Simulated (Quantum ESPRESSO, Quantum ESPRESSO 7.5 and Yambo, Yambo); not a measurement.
# CdS (Greenockite): Bethe-Salpeter spectra with Yambo

Aim: follow the lowest exciton of CdS (Greenockite) as the mesh is refined.

Main program and level: Quantum ESPRESSO 7.5 and Yambo 5.3.0; PBE and many-body steps on it, plane waves.

Report form: the programs' logs are mostly left out.

## Step 1: Set-up

Symmetry: P6_3mc, No. 186, hexagonal system. The conventional cell has a = 4.137 Å, b = 4.137 Å, c = 6.714 Å, α = 90.00°, β = 90.00°, γ = 120.00°. Nearest to Cd lie 4 S at 2.52 to 2.53 Å. Nearest to S lie 4 Cd at 2.52 to 2.53 Å. Farther neighbours and most contacts between anions are not listed.

Coordinates:

```cif
data_structure
_symmetry_space_group_name_H-M 'P 1'
_symmetry_Int_Tables_number 1
_cell_length_a 4.1370
_cell_length_b 4.1370
_cell_length_c 6.7144
_cell_angle_alpha 90.000
_cell_angle_beta 90.000
_cell_angle_gamma 120.000
_cell_volume 99.52
loop_
_atom_site_label
_atom_site_type_symbol
_atom_site_fract_x
_atom_site_fract_y
_atom_site_fract_z
_atom_site_occupancy
Cd1 Cd 0.66667 0.33333 0.00000 1
Cd2 Cd 0.33333 0.66667 0.50000 1
S3 S 0.66667 0.33333 0.37500 1
S4 S 0.33333 0.66667 0.87500 1
```

The cell and positions come from the Crystallography Open Database and are kept as given unless a step says otherwise.

## Step 2: Empty states on the mesh, 3×3×2 mesh, 172 bands

This step: Quantum ESPRESSO 7.5; DFT, PBE, plane waves, norm-conserving pseudopotentials.

The sums over transitions need many empty states on a uniform mesh; this step solves for them.

The input, pw.in:

```
&control
  calculation = 'nscf'
  prefix = 'x'
  outdir = 'o'
  pseudo_dir = 'pseudo'
/
&system
  ibrav = 0
  nat = 4
  ntyp = 2
  ecutwfc = 94.0
  nbnd = 172
  force_symmorphic = .true.
/
&electrons
  conv_thr = 1e-9
  electron_maxstep = 80
  diago_full_acc = .true.
  diago_thr_init = 5e-6
/
ATOMIC_SPECIES
  Cd 112.41 Cd.upf
  S 32.06 S.upf
CELL_PARAMETERS angstrom
  4.1370000000 -0.0000000000 0.0000000000
  -2.0685000000 3.5827470955 0.0000000000
  0.0000000000 0.0000000000 6.7144000000
ATOMIC_POSITIONS crystal
  Cd 0.6666666667 0.3333333333 0.0000000000
  Cd 0.3333333333 0.6666666667 0.5000000000
  S 0.6666666667 0.3333333333 0.3750000000
  S 0.3333333333 0.6666666667 0.8750000000
K_POINTS automatic
  3 3 2 0 0 0
```

The run is started by

```
$ OMP_NUM_THREADS=1 mpirun -n 8 pw.x -nk 4 -in pw.in > pw.out
```

It took 35 s on 8 MPI ranks of Arm Neoverse V1, shared host; peak memory 1 GiB.

This step gave:

```
gap                                                           : 1.219 eV
k of the valence top                                          : 0, 0, 0
k of the conduction bottom                                    : 0, 0, 0
least direct gap                                              : 1.219 eV
k points computed                                             : 6
lowest point of the top converged band, above the valence top : 67.8380 eV
```

On this mesh the gap is 1.219 eV.

The density comes from a self-consistent run that is not shown.

## Step 3: Conversion and set-up

This step: Yambo 5.3.0; conversion and set-up on PBE, plane waves, norm-conserving pseudopotentials.

The states are converted to the many-body program's format and the q mesh is built.

The run is started by

```
$ (cd o/x.save; p2y > p2y.log; mv SAVE ../..); yambo > setup.log
```

## Step 4: Screening and self-energy, 3×3×2 mesh, 172 bands, screening to 129.3 eV

G0W0 replaces the xc potential by the self-energy, built once from these orbitals. Only a window of levels is corrected, while the sums run over the empty bands that the input names.

This step: G0W0 on PBE, plane waves, norm-conserving pseudopotentials.

The input, gw1.in:

```
HF_and_locXC
gw0
dyson
ppa
em1d
rim_cut
RandQpts= 1000000
RandGvec= 1 RL
EXXRLvcs= 94 Ry
VXCRLvcs= 376 Ry
Chimod= "HARTREE"
% BndsRnXp
 1 | 172 |
%
NGsBlkXp= 9.5 Ry
% LongDrXp
 1 | 1 | 1 |
%
% GbndRnge
 1 | 172 |
%
DysSolver= "n"
ExtendOut
PPAPntXp= 27.21138 eV
% QPkrange
 1 | 1 | 25 | 28 |
%
```

The run is started by

```
$ OMP_NUM_THREADS=1 mpirun -n 8 yambo -F gw1.in -J gw1 -C gw1 > gw1.log
```

This step gave:

```yaml
g0w0_gap_on_the_points_computed: 2.119 eV
starting_gap_on_the_mesh: 1.219 eV
k_of_the_valence_top: 0, 0, 0
k_of_the_conduction_bottom: 0, 0, 0
least_direct_g0w0_gap_on_the_computed_points: 2.119 eV
```

The gap on the mesh goes from 1.22 eV to 2.12 eV, a correction of +0.90 eV.

The gap opens by 0.900 eV; the next steps shift the empty bands rigidly by 0.900 eV.

## Step 5: Empty states on the mesh, 3×3×2 mesh, 49 bands

This step: Quantum ESPRESSO 7.5; DFT, PBE, plane waves, norm-conserving pseudopotentials.

Edit pw.in of step 2 so:

```diff
@@ -11,3 +11,3 @@
   ecutwfc = 94.0
-  nbnd = 172
+  nbnd = 49
   force_symmorphic = .true.
```

The run is started by

```
$ OMP_NUM_THREADS=1 mpirun -n 8 pw.x -nk 4 -in pw.in > pw.out
```

Elapsed: 6.1 s, on 8 MPI ranks; peak memory 0.61 GiB; 43 s of CPU time.

This step gave:

- gap: 1.219 eV
- k of the valence top: 0, 0, 0
- k of the conduction bottom: 0, 0, 0
- least direct gap: 1.219 eV
- k points computed: 6
- lowest point of the top converged band, above the valence top: 17.79 eV

On this mesh the gap is 1.219 eV.

## Step 6: Conversion and set-up

This step: Yambo 5.3.0; conversion and set-up on PBE, plane waves, norm-conserving pseudopotentials.

The run is started by

```
$ (cd o/x.save; p2y > p2y.log; mv SAVE ../..); yambo > setup.log
```

## Step 7: Excitons

Light makes an electron and a hole together. The Bethe-Salpeter equation adds their screened attraction and their exchange, in a window of bands around the gap.

This step: Bethe-Salpeter equation on PBE with a scissors shift, plane waves, norm-conserving pseudopotentials.

The input, bse3.in:

```
optics
bss
bse
em1s
dipoles
rim_cut
RandQpts= 1000000
RandGvec= 1 RL
Chimod= "HARTREE"
BSKmod= "SEX"
BSEmod= "resonant"
BSSmod= "d"
BSENGexx= 20 Ry
BSENGBlk= 4 Ry
% BSEQptR
 1 | 1 |
%
% BSEBands
 21 | 30 |
%
% BEnRange
 0 | 4 | eV
%
% BDmRange
 0.1 | 0.1 | eV
%
BEnSteps= 81
% BLongDir
 1 | 0 | 0 |
%
% BndsRnXs
 9 | 49 |
%
NGsBlkXs= 4 Ry
% LongDrXs
 1 | 1 | 1 |
%
% KfnQP_E
 0.9 | 1.0 | 1.0 |
%
WRbsWF
FFTGvecs= 42 Ry
```

The run is started by

```
$ OMP_NUM_THREADS=1 mpirun -n 8 yambo -F bse3.in -J bse3 -C bse3 > bse3.log
```

Numbers from this step:

| Quantity | Value |
| --- | --- |
| transitions in the window | 432 |
| direct gap of the transition levels | 2.119 eV |
| lowest state | 1.879 eV |
| first strong exciton (over a fiftieth of the strongest listed) | 1.879 eV |
| binding of the lowest state below the direct gap | 0.2397 eV |
| Coulomb term of one mesh cell | 0.2830 eV |

The binding is 0.85 times the screened Coulomb term of one mesh cell (0.28 eV), so it is not shown settled.

The lowest state lies at 1.879 eV, 0.240 eV under the direct gap.

Lines within 3 meV are set at the lowest of them, and the highest group, which the list may cut short, is left out. Exciton lines, with heights relative to the strongest:

```
position (eV)  lines merged  strength, relative
        1.879             2                 100
        1.926             1                 0.0
        2.642             2                 0.0
        3.411             2                 0.0
        3.553             1                 0.0
        3.815             2                  54
        3.923             2                 0.0
        3.962             4                 0.3
        4.280             2                 5.3
        4.559             2                  33
        4.601             1                 0.0
        4.701             1                 0.0
```

Field along x; broadening 0.1 eV; transition window only. Limits: finite bands, cutoff and mesh; no spin-orbit coupling; coarse k mesh; exciton not shown settled in the k mesh. Table of ε₂ by photon energy; read off at these points:

```
photon energy (eV)    BSE  no electron-hole interaction
              0.00  0.179                         0.122
              0.10  0.197                         0.132
              0.20  0.218                         0.143
              0.30  0.242                         0.157
              0.45  0.288                         0.181
              0.55  0.328                         0.201
              0.65  0.376                         0.225
              0.75  0.438                         0.254
              0.85  0.517                         0.290
              0.95  0.623                         0.335
              1.10  0.860                         0.428
              1.20   1.11                         0.515
              1.30   1.49                         0.634
              1.40   2.11                         0.804
              1.50   3.25                          1.06
              1.60   5.62                          1.47
              1.75   18.3                          2.75
              1.85   44.8                          4.82
              1.90   46.5                          6.82
              1.95   32.3                          10.2
              2.05   12.5                          26.5
              2.15   5.96                          35.5
              2.25   3.46                          14.4
              2.40   1.93                          4.48
              2.50   1.46                          2.64
              2.60   1.19                          1.76
              2.70   1.02                          1.28
              2.80  0.932                          1.00
              2.90  0.896                         0.833
              3.05  0.939                         0.692
              3.15   1.04                         0.647
              3.25   1.24                         0.633
              3.35   1.59                         0.648
              3.45   2.26                         0.695
              3.55   3.70                         0.787
              3.70   11.7                          1.07
              3.80   26.0                          1.46
              3.90   16.1                          2.30
              4.00   7.07                          4.43
```

## Step 8: Triplet (no exchange term)

bse4.in, as its differences from bse3.in of step 7:

```diff
@@ -12,3 +12,3 @@
 BSSmod= "d"
-BSENGexx= 20 Ry
+BSENGexx= 1 RL
 BSENGBlk= 4 Ry
```

The run is started by

```
$ OMP_NUM_THREADS=1 mpirun -n 8 yambo -F bse4.in -J bse4,bse3_W -C bse4 > bse4.log
```

The lowest triplet lies at 1.841 eV; without spin-orbit coupling triplets are dark, so no spectrum is read.

## Step 9: Empty states on the mesh, 6×6×4 mesh, 49 bands

This step: Quantum ESPRESSO 7.5; DFT, PBE, plane waves, norm-conserving pseudopotentials.

Edit pw.in of step 5 so:

```diff
@@ -33,2 +33,2 @@
 K_POINTS automatic
-  3 3 2 0 0 0
+  6 6 4 0 0 0
```

The run is started by

```
$ OMP_NUM_THREADS=1 mpirun -n 8 pw.x -nk 4 -in pw.in > pw.out
```

The job ended after 17 s (8 MPI ranks; peak memory 0.61 GiB).

This step gave:

| Item | Value |
| --- | --- |
| gap | 1.219 eV |
| k of the valence top | 0, 0, 0 |
| k of the conduction bottom | 0, 0, 0 |
| least direct gap | 1.219 eV |
| k points computed | 24 |
| lowest point of the top converged band, above the valence top | 17.79 eV |

On this mesh the gap is 1.219 eV.

## Step 10: Conversion and set-up

This step: Yambo 5.3.0; conversion and set-up on PBE, plane waves, norm-conserving pseudopotentials.

The run is started by

```
$ (cd o/x.save; p2y > p2y.log; mv SAVE ../..); yambo > setup.log
```

## Step 11: k mesh (6×6×4)

This step: Bethe-Salpeter equation on PBE with a scissors shift, plane waves, norm-conserving pseudopotentials.

bse6.in, as its differences from bse4.in of step 8:

```diff
@@ -12,3 +12,3 @@
 BSSmod= "d"
-BSENGexx= 1 RL
+BSENGexx= 20 Ry
 BSENGBlk= 4 Ry
```

The run is started by

```
$ OMP_NUM_THREADS=1 mpirun -n 8 yambo -F bse6.in -J bse6 -C bse6 > bse6.log
```

This step gave:

- transitions in the window: 3456
- direct gap of the transition levels: 2.119 eV
- lowest state: 1.876 eV
- first strong exciton (over a fiftieth of the strongest listed): 1.876 eV
- binding of the lowest state below the direct gap: 0.2421 eV
- Coulomb term of one mesh cell: 0.2748 eV

The binding is 0.88 times the screened Coulomb term of one mesh cell (0.27 eV), so it is not shown settled.

The lowest state lies at 1.876 eV, 0.242 eV under the direct gap.

The program warns that the window of bands cuts a degenerate level, which breaks the symmetry of states and spectrum.

## Step 12: Triplet (no exchange term)

bse7.in, as its differences from bse6.in of step 11:

```diff
@@ -12,3 +12,3 @@
 BSSmod= "d"
-BSENGexx= 20 Ry
+BSENGexx= 1 RL
 BSENGBlk= 4 Ry
```

The run is started by

```
$ OMP_NUM_THREADS=1 mpirun -n 8 yambo -F bse7.in -J bse7,bse6_W -C bse7 > bse7.log
```

The lowest triplet lies at 1.870 eV; without spin-orbit coupling triplets are dark, so no spectrum is read.

The program warns that the window of bands cuts a degenerate level, which breaks the symmetry of states and spectrum.

## Step 13: Empty states on the mesh, 9×9×6 mesh, 49 bands

This step: Quantum ESPRESSO 7.5; DFT, PBE, plane waves, norm-conserving pseudopotentials.

Edit pw.in of step 9 so:

```diff
@@ -33,2 +33,2 @@
 K_POINTS automatic
-  6 6 4 0 0 0
+  9 9 6 0 0 0
```

The run is started by

```
$ OMP_NUM_THREADS=1 mpirun -n 8 pw.x -nk 4 -in pw.in > pw.out
```

The job ended after 41 s (8 MPI ranks; peak memory 0.63 GiB).

This step gave:

```yaml
gap: 1.219 eV
k_of_the_valence_top: 0, 0, 0
k_of_the_conduction_bottom: 0, 0, 0
least_direct_gap: 1.219 eV
k_points_computed: 62
lowest_point_of_the_top_converged_band_above_the_valence_top: 17.75 eV
```

On this mesh the gap is 1.219 eV.

## Step 14: Conversion and set-up

This step: Yambo 5.3.0; conversion and set-up on PBE, plane waves, norm-conserving pseudopotentials.

The run is started by

```
$ (cd o/x.save; p2y > p2y.log; mv SAVE ../..); yambo > setup.log
```

## Step 15: k mesh (9×9×6)

This step: Bethe-Salpeter equation on PBE with a scissors shift, plane waves, norm-conserving pseudopotentials.

bse9.in, as its differences from bse7.in of step 12:

```diff
@@ -12,3 +12,3 @@
 BSSmod= "d"
-BSENGexx= 1 RL
+BSENGexx= 20 Ry
 BSENGBlk= 4 Ry
@@ -18,3 +18,3 @@
 % BSEBands
- 21 | 30 |
+ 21 | 27 |
 %
```

The run is started by

```
$ OMP_NUM_THREADS=1 mpirun -n 8 yambo -F bse9.in -J bse9 -C bse9 > bse9.log
```

This step gave:

| Quantity | Value |
| --- | --- |
| transitions in the window | 2916 |
| direct gap of the transition levels | 2.119 eV |
| lowest state | 1.942 eV |
| first strong exciton (over a fiftieth of the strongest listed) | 1.942 eV |
| binding of the lowest state below the direct gap | 0.1766 eV |
| Coulomb term of one mesh cell | 0.1983 eV |

The binding is 0.89 times the screened Coulomb term of one mesh cell (0.20 eV), so it is not shown settled.

The lowest state lies at 1.942 eV, 0.177 eV under the direct gap.

The ε₂ has structure finer than the step of the table below, so its rows give means over 0.2 eV, whole bins alone (the curve runs from 0 to 4 eV). Peaks (eV: height): BSE 1.95: 2.37, 2.50: 3.06, 3.05: 3.38, 3.80: 4.18; no electron-hole interaction 2.10: 1.50, 2.85: 1.80, 3.25: 2.46.

Field along x; broadening 0.1 eV; transition window only. Limits: finite bands, cutoff and mesh; no spin-orbit coupling; exciton not shown settled in the k mesh. The ε₂ by photon energy; means over each step:

```
photon energy (eV)     BSE  no electron-hole interaction
               0.2  0.0318                        0.0222
               0.4  0.0373                        0.0253
               0.6  0.0445                        0.0293
               0.8  0.0547                        0.0345
               1.0  0.0699                        0.0417
               1.2  0.0950                        0.0525
               1.4   0.144                        0.0703
               1.6   0.280                         0.106
               1.8    1.01                         0.208
               2.0    1.74                         0.785
               2.2   0.773                          1.03
               2.4    1.82                         0.469
               2.6    2.72                          1.09
               2.8    1.78                          1.65
               3.0    2.68                          1.17
               3.2    1.75                          1.88
               3.4    1.56                          1.61
               3.6    2.55                          1.13
               3.8    3.59                          1.31
```

The window of bands is narrower than in the first exciton run, so this row is not like for like with it.

## Step 16: Triplet (no exchange term)

bse10.in, as its differences from bse9.in of step 15:

```diff
@@ -12,3 +12,3 @@
 BSSmod= "d"
-BSENGexx= 20 Ry
+BSENGexx= 1 RL
 BSENGBlk= 4 Ry
```

The run is started by

```
$ OMP_NUM_THREADS=1 mpirun -n 8 yambo -F bse10.in -J bse10,bse9_W -C bse10 > bse10.log
```

The lowest triplet lies at 1.940 eV; without spin-orbit coupling triplets are dark, so no spectrum is read.

The program warns that the window of bands cuts a degenerate level, which breaks the symmetry of states and spectrum.

## Step 17: Empty states on the mesh, 12×12×8 mesh, 49 bands

This step: Quantum ESPRESSO 7.5; DFT, PBE, plane waves, norm-conserving pseudopotentials.

Edit pw.in of step 13 so:

```diff
@@ -33,2 +33,2 @@
 K_POINTS automatic
-  9 9 6 0 0 0
+  12 12 8 0 0 0
```

The run is started by

```
$ OMP_NUM_THREADS=1 mpirun -n 8 pw.x -nk 4 -in pw.in > pw.out
```

Wall time 78 s (8 MPI ranks); peak memory 0.62 GiB; 10 min of CPU time.

This step gave:

```yaml
gap: 1.219 eV
k_of_the_valence_top: 0, 0, 0
k_of_the_conduction_bottom: 0, 0, 0
least_direct_gap: 1.219 eV
k_points_computed: 131
lowest_point_of_the_top_converged_band_above_the_valence_top: 17.72 eV
```

On this mesh the gap is 1.219 eV.

## Step 18: Conversion and set-up

This step: Yambo 5.3.0; conversion and set-up on PBE, plane waves, norm-conserving pseudopotentials.

The run is started by

```
$ (cd o/x.save; p2y > p2y.log; mv SAVE ../..); yambo > setup.log
```

## Step 19: k mesh (12×12×8)

This step: Bethe-Salpeter equation on PBE with a scissors shift, plane waves, norm-conserving pseudopotentials.

bse12.in, as its differences from bse10.in of step 16:

```diff
@@ -12,3 +12,3 @@
 BSSmod= "d"
-BSENGexx= 1 RL
+BSENGexx= 20 Ry
 BSENGBlk= 4 Ry
@@ -18,3 +18,3 @@
 % BSEBands
- 21 | 27 |
+ 24 | 27 |
 %
```

The run is started by

```
$ OMP_NUM_THREADS=1 mpirun -n 8 yambo -F bse12.in -J bse12 -C bse12 > bse12.log
```

Numbers from this step:

| Item | Value |
| --- | --- |
| transitions in the window | 3456 |
| direct gap of the transition levels | 2.119 eV |
| lowest state | 1.983 eV |
| first strong exciton (over a fiftieth of the strongest listed) | 1.983 eV |
| binding of the lowest state below the direct gap | 0.1356 eV |
| Coulomb term of one mesh cell | 0.1506 eV |

The binding is 0.90 times the screened Coulomb term of one mesh cell (0.15 eV), so it is not shown settled.

The lowest state lies at 1.983 eV, 0.136 eV under the direct gap.

(Part 1 of 2 ends here.)

[Paths, hosts, dates, memory and timing lines, banners, echoed tables and standing remarks are left out of the program output.]

[Logs are printed without paths, hosts, clocks, repeated set-up lines and the standing remarks that a program may print on its own settings, such as how far it seeks lower states.]

[Runs of the session that timed out or met a known fault of the program may be left out.]

[Hosts, paths, dates, database ids (printed as entryN), source tags and the programs' standing remarks are cut or masked in the printed files.]
